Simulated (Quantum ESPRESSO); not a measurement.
# Sm2SO2: which magnetic order is lowest

Wanted: the moments of Sm2SO2 and the energy of each order that was tried.

Main program and level: Quantum ESPRESSO 7.5; WC with U = 6 eV on Sm f (atomic projectors); plane waves with SSSP 1.3 efficiency PBE potentials, no spin-orbit coupling.

### 1. The starting structure

It takes space group P-3m1 (No. 164, trigonal). Conventional cell: a = 3.893 Å, b = 3.893 Å, c = 6.717 Å, α = 90.00°, β = 90.00°, γ = 120.00°. Sm has 4 O at 2.30 to 2.35 Å and 3 S at 2.97 Å nearest. S has 6 Sm at 2.97 Å nearest. Nearest to O lie 4 Sm at 2.30 to 2.35 Å. Farther neighbours and most contacts between anions are not listed.

Coordinates:

```cif
data_structure
_symmetry_space_group_name_H-M 'P-3m1'
_symmetry_Int_Tables_number 164
_cell_length_a 3.8934
_cell_length_b 3.8934
_cell_length_c 6.7170
_cell_angle_alpha 90.000
_cell_angle_beta 90.000
_cell_angle_gamma 120.000
_cell_volume 88.18
loop_
_atom_site_label
_atom_site_type_symbol
_atom_site_symmetry_multiplicity
_atom_site_Wyckoff_symbol
_atom_site_fract_x
_atom_site_fract_y
_atom_site_fract_z
_atom_site_occupancy
Sm1 Sm 2 d 0.33333 0.66667 0.29000 1
S1 S 1 a 0.00000 0.00000 0.00000 1
O1 O 2 d 0.33333 0.66667 0.64000 1
```

The cell comes from the Crystallography Open Database.

### 2. Run 1, typed as ferro ++

The signs are those of the starting moments on the seeded atoms, the atoms that are given a moment.

The input, pw.in:

```
&CONTROL
  calculation = 'scf'
  prefix = 'pwscf'
  outdir = './tmp'
  pseudo_dir = './pseudo'
  disk_io = 'nowf'
/
&SYSTEM
  ibrav = 0
  celldm(1) = 8
  nat = 5
  ntyp = 3
  ecutwfc = 55
  ecutrho = 440
  nbnd = 39
  input_dft = 'wc'
  occupations = 'smearing'
  smearing = 'fd'
  degauss = 0.00999582
  nspin = 2
  starting_magnetization(1) = 0.3125
  starting_magnetization(2) = 0
  starting_magnetization(3) = 0
/
&ELECTRONS
  conv_thr = 1d-08
  electron_maxstep = 150
  mixing_beta = 0.3
  mixing_mode = 'TF'
/
ATOMIC_SPECIES
Sm    150.3600 Sm.paw.z_16.atompaw.wentzcovitch.v1.2.upf
S      32.0600 s_pbe_v1.4.uspp.F.UPF
O      15.9990 O.pbe-n-kjpaw_psl.0.1.UPF
CELL_PARAMETERS alat
   0.9196824617022    0.0000000000000    0.0000000000000
  -0.4598412308511    0.7964683752505    0.0000000000000
   0.0000000000000    0.0000000000000    1.5866612973889
ATOMIC_POSITIONS crystal
Sm      0.3333333333    0.6666666667    0.2900000000
Sm      0.6666666667    0.3333333333    0.7100000000
S       0.0000000000    0.0000000000    0.0000000000
O       0.3333333333    0.6666666667    0.6400000000
O       0.6666666667    0.3333333333    0.3600000000
K_POINTS automatic
6 6 6 0 0 0
HUBBARD {atomic}
U Sm-4f 6.0000
```

Command:

```bash
> OMP_NUM_THREADS=1 mpirun -n 4 pw.x -nk 4 -in pw.in > pw.out
```

The program printed:

```text
Program PWSCF v.7.5 starts

     file Sm.paw.z_16.atompaw.wentzcovitch.v1.2.upf: wavefunction(s)  6S 0P 5D 0D 4F 0F renormalized
     file O.pbe-n-kjpaw_psl.0.1.UPF: wavefunction(s)  2P renormalized

     IMPORTANT: XC functional enforced from input :
     Exchange-correlation= WC
                           (   1   4  11   4   0   0   0)
     Any further DFT definition will be discarded
     Please, verify this is what you really want

     Message from routine setup:
     using ibrav=0 with symmetry is DISCOURAGED, use correct ibrav instead

     K-points division:     npool     =       4
     Subspace diagonalization in iterative solution of the eigenvalue problem:

     G-vector sticks info
     --------------------
     sticks:   dense  smooth     PW     G-vecs:    dense   smooth      PW
     Sum        1639     823    241                92743    32861    5217

     Using Slab Decomposition

     bravais-lattice index     =            0
     lattice parameter (alat)  =       8.0000  a.u.
     unit-cell volume          =     595.0598 (a.u.)^3
     number of atoms/cell      =            5
     number of atomic types    =            3
     number of electrons       =        50.00
     number of Kohn-Sham states=           39
     kinetic-energy cutoff     =      55.0000  Ry
     charge density cutoff     =     440.0000  Ry
     scf convergence threshold =      1.0E-08
     mixing beta               =       0.3000
     number of iterations used =            8  TF        mixing
     Exchange-correlation= WC
                           (   1   4  11   4   0   0   0)
     Hubbard projectors: atomic
     Hubbard parameters of DFT+U (Dudarev formulation) in eV:
     U(Sm-4f) =  6.0000

     Internal variables: lda_plus_u =T, lda_plus_u_kind = 0

     Internal variables: orbital_resolved =F, hub_pot_fix =F, apply_U = F

     celldm(1)=   8.000000  celldm(2)=   0.000000  celldm(3)=   0.000000
     celldm(4)=   0.000000  celldm(5)=   0.000000  celldm(6)=   0.000000

     crystal axes: (cart. coord. in units of alat)
               a(1) = (   0.919682   0.000000   0.000000 )
               a(2) = (  -0.459841   0.796468   0.000000 )
               a(3) = (   0.000000   0.000000   1.586661 )

     reciprocal axes: (cart. coord. in units 2 pi/alat)
               b(1) = (  1.087332  0.627771 -0.000000 )
               b(2) = (  0.000000  1.255543  0.000000 )
               b(3) = (  0.000000 -0.000000  0.630254 )

     PseudoPot. # 1 for Sm read from file:
     Sm.paw.z_16.atompaw.wentzcovitch.v1.2.upf
     Pseudo is Projector augmented-wave + core cor, Zval = 16.0
     Generated using ATOMPAW code
     Shape of augmentation charge: BESSEL
     Using radial grid of 1107 points,  8 beta functions with:
                l(1) =   0
                l(2) =   0
                l(3) =   1
                l(4) =   1
                l(5) =   2
                l(6) =   2
                l(7) =   3
                l(8) =   3
     Q(r) pseudized with 0 coefficients

     PseudoPot. # 2 for S  read from file:
     s_pbe_v1.4.uspp.F.UPF
     Pseudo is Ultrasoft + core correction, Zval =  6.0
     Generated by new atomic code, or converted to UPF format
     Using radial grid of  907 points,  6 beta functions with:
                l(1) =   0
                l(2) =   0
                l(3) =   1
                l(4) =   1
                l(5) =   2
                l(6) =   2
     Q(r) pseudized with  8 coefficients,  rinner =    1.300   1.300   1.300
                                                       1.300   1.300

     PseudoPot. # 3 for O  read from file:
     O.pbe-n-kjpaw_psl.0.1.UPF
     Pseudo is Projector augmented-wave + core cor, Zval =  6.0
     Generated using "atomic" code by A. Dal Corso  v.5.0.99 svn rev. 10869
     Shape of augmentation charge: BESSEL
     Using radial grid of 1095 points,  4 beta functions with:
                l(1) =   0
                l(2) =   0
                l(3) =   1
                l(4) =   1
     Q(r) pseudized with 0 coefficients

     atomic species   valence    mass     pseudopotential
     Sm               16.00   150.36000     Sm( 1.00)
     S                 6.00    32.06000     S ( 1.00)
     O                 6.00    15.99900     O ( 1.00)

     Starting magnetic structure
     atomic species   magnetization
     Sm              0.312
     S               0.000
     O               0.000

     12 Sym. Ops., with inversion, found

   Cartesian axes

     site n.     atom                  positions (alat units)
         1        Sm     tau(   1) = (  -0.0000000   0.5309789   0.4601318  )
         2        Sm     tau(   2) = (   0.4598412   0.2654895   1.1265295  )
         3        S      tau(   3) = (   0.0000000   0.0000000   0.0000000  )
         4        O      tau(   4) = (  -0.0000000   0.5309789   1.0154632  )
         5        O      tau(   5) = (   0.4598412   0.2654895   0.5711981  )

     number of k points=    34  Fermi-Dirac smearing, width (Ry)=  0.0100
                       cart. coord. in units 2pi/alat
        k(    1) = (   0.0000000   0.0000000   0.0000000), wk =   0.0046296
        k(    2) = (   0.0000000   0.0000000   0.1050424), wk =   0.0092593
        k(    3) = (   0.0000000   0.0000000   0.2100847), wk =   0.0092593
        k(    4) = (   0.0000000   0.0000000  -0.3151271), wk =   0.0046296
        k(    5) = (   0.0000000   0.2092571   0.0000000), wk =   0.0277778
        [... 29 further k-points ...]

     Dense  grid:    92743 G-vectors     FFT dimensions: (  50,  50,  90)

     Smooth grid:    32861 G-vectors     FFT dimensions: (  36,  36,  60)

     Generating pointlists ...
     new r_m :   0.2238 (alat units)  1.7902 (a.u.) for type    1
     new r_m :   0.2898 (alat units)  2.3186 (a.u.) for type    2
     new r_m :   0.2238 (alat units)  1.7902 (a.u.) for type    3

     Initial potential from superposition of free atoms

     starting charge      49.9888, renormalised to      50.0000

     STARTING HUBBARD OCCUPATIONS:

     =================== HUBBARD OCCUPATIONS ===================
     ------------------------ ATOM    1 ------------------------
     Tr[ns(  1)] (up, down, total) =   5.00000  0.00000  5.00000
     Atomic magnetic moment for atom   1 =   5.00000
     [... lines left out ...]
     ------------------------ ATOM    2 ------------------------
     Tr[ns(  2)] (up, down, total) =   5.00000  0.00000  5.00000
     Atomic magnetic moment for atom   2 =   5.00000
     [... lines left out ...]
     Number of occupied Hubbard levels =   10.0000

     Atomic wfc used for Hubbard projectors are NOT orthogonalized

     Starting wfcs are   76 randomized atomic wfcs
     Checking if some PAW data can be deallocated...

     Self-consistent Calculation

     iteration #  1     ecut=    55.00 Ry     beta= 0.30
     Davidson diagonalization with overlap
     ethr =  1.00E-02,  avg # of iterations =  2.1

     =================== HUBBARD OCCUPATIONS ===================
     ------------------------ ATOM    1 ------------------------
     Tr[ns(  1)] (up, down, total) =   6.40982  0.04306  6.45288
     Atomic magnetic moment for atom   1 =   6.36676
     [... lines left out ...]
     ------------------------ ATOM    2 ------------------------
     Tr[ns(  2)] (up, down, total) =   6.40982  0.04306  6.45288
     Atomic magnetic moment for atom   2 =   6.36676
     [... lines left out ...]
     Number of occupied Hubbard levels =   12.9058

     total energy              =   -1311.49137240 Ry
     estimated scf accuracy    <       4.37303387 Ry

     total magnetization       =    12.89 Bohr mag/cell
     absolute magnetization    =    13.25 Bohr mag/cell

     iteration #  2     ecut=    55.00 Ry     beta= 0.30
     Davidson diagonalization with overlap
     ethr =  8.75E-03,  avg # of iterations =  1.0

     total energy              =   -1311.96769639 Ry
     estimated scf accuracy    <       1.05735591 Ry

     total magnetization       =    10.00 Bohr mag/cell
     absolute magnetization    =    10.69 Bohr mag/cell

     iteration #  3     ecut=    55.00 Ry     beta= 0.30
     Davidson diagonalization with overlap
     ethr =  2.11E-03,  avg # of iterations =  1.2

     total energy              =   -1312.18077497 Ry
     estimated scf accuracy    <       0.37600143 Ry

     total magnetization       =    10.15 Bohr mag/cell
     absolute magnetization    =    11.46 Bohr mag/cell

     [... further iterations left out ...]

     iteration # 22     ecut=    55.00 Ry     beta= 0.30
     Davidson diagonalization with overlap
     ethr =  4.92E-10,  avg # of iterations =  2.2

     total energy              =   -1312.30916350 Ry
     estimated scf accuracy    <       0.00000007 Ry

     total magnetization       =    10.04 Bohr mag/cell
     absolute magnetization    =    11.36 Bohr mag/cell

     iteration # 23     ecut=    55.00 Ry     beta= 0.30
     Davidson diagonalization with overlap
     ethr =  1.39E-10,  avg # of iterations =  4.0

     total energy              =   -1312.30916361 Ry
     estimated scf accuracy    <       0.00000004 Ry

     total magnetization       =    10.04 Bohr mag/cell
     absolute magnetization    =    11.36 Bohr mag/cell

     iteration # 24     ecut=    55.00 Ry     beta= 0.30
     Davidson diagonalization with overlap
     ethr =  7.83E-11,  avg # of iterations =  2.1

     total energy              =   -1312.30916364 Ry
     estimated scf accuracy    <       0.00000002 Ry

     total magnetization       =    10.04 Bohr mag/cell
     absolute magnetization    =    11.36 Bohr mag/cell

     iteration # 25     ecut=    55.00 Ry     beta= 0.30
     Davidson diagonalization with overlap
     ethr =  4.23E-11,  avg # of iterations =  2.6

     Magnetic moment per site  (integrated on atomic sphere of radius R)
     atom   1 (R=0.224)  charge= 11.6741  magn=  5.0873
     atom   2 (R=0.224)  charge= 11.6741  magn=  5.0873
     atom   3 (R=0.290)  charge=  5.4227  magn= -0.3186
     atom   4 (R=0.224)  charge=  6.1158  magn= -0.1533
     atom   5 (R=0.224)  charge=  6.1158  magn= -0.1533

     End of self-consistent calculation

     =================== HUBBARD OCCUPATIONS ===================
     ------------------------ ATOM    1 ------------------------
     Tr[ns(  1)] (up, down, total) =   5.35965  0.05743  5.41708
     Atomic magnetic moment for atom   1 =   5.30222
     [... lines left out ...]
     ------------------------ ATOM    2 ------------------------
     Tr[ns(  2)] (up, down, total) =   5.35965  0.05743  5.41708
     Atomic magnetic moment for atom   2 =   5.30222
     [... lines left out ...]
     Number of occupied Hubbard levels =   10.8342

     [... lines left out ...]
     the Fermi energy is    10.1417 ev

!    total energy              =   -1312.30916364 Ry
     estimated scf accuracy    <          5.4E-09 Ry
     smearing contrib. (-TS)   =      -0.02203581 Ry
     internal energy E=F+TS    =   -1312.28712783 Ry

     The total energy is F=E-TS. E is the sum of the following terms:
     one-electron contribution =    -138.76151095 Ry
     hartree contribution      =     111.14790883 Ry
     xc contribution           =     -60.74302885 Ry
     ewald contribution        =    -311.00433584 Ry
     Hubbard energy            =       0.23713053 Ry
     one-center paw contrib.   =    -913.16329156 Ry

     total magnetization       =    10.04 Bohr mag/cell
     absolute magnetization    =    11.36 Bohr mag/cell

     convergence has been achieved in  25 iterations

=------------------------------------------------------------------------------=
   JOB DONE.
=------------------------------------------------------------------------------=
```

The job ended after 4 min (4 MPI ranks of Intel Xeon Platinum 8259CL at 2.50GHz (Skylake/Cascade Lake), shared host; peak memory 1.6 GiB).

Spin moment in the atom's sphere by atom:

```csv
atom,spin moment in the atom's sphere (μB)
Sm1,5.09
Sm2,5.09
S3,-0.32
O4,-0.15
O5,-0.15
```

Numbers from this step:

- smearing term TS: 0.2998 eV
- magnetization: 10.04 μB
- absolute magnetization: 11.36 μB
- final state: ferromagnetic

(Continued in part 2 of 2.)

[Logs and program files are shortened in this print: banners, set-up blocks, solver, clock and traceback lines can be left out without a mark of their own.]

[Logs are printed without paths, hosts, clocks, repeated set-up lines and the standing remarks that a program may print on its own settings, such as how far it seeks lower states.]

[Hosts, paths, dates, database ids (printed as entryN), source tags and the programs' standing remarks are cut or masked in the printed files.]

[Where a cell is said to come from a database of computed structures, the database is the Materials Project.]
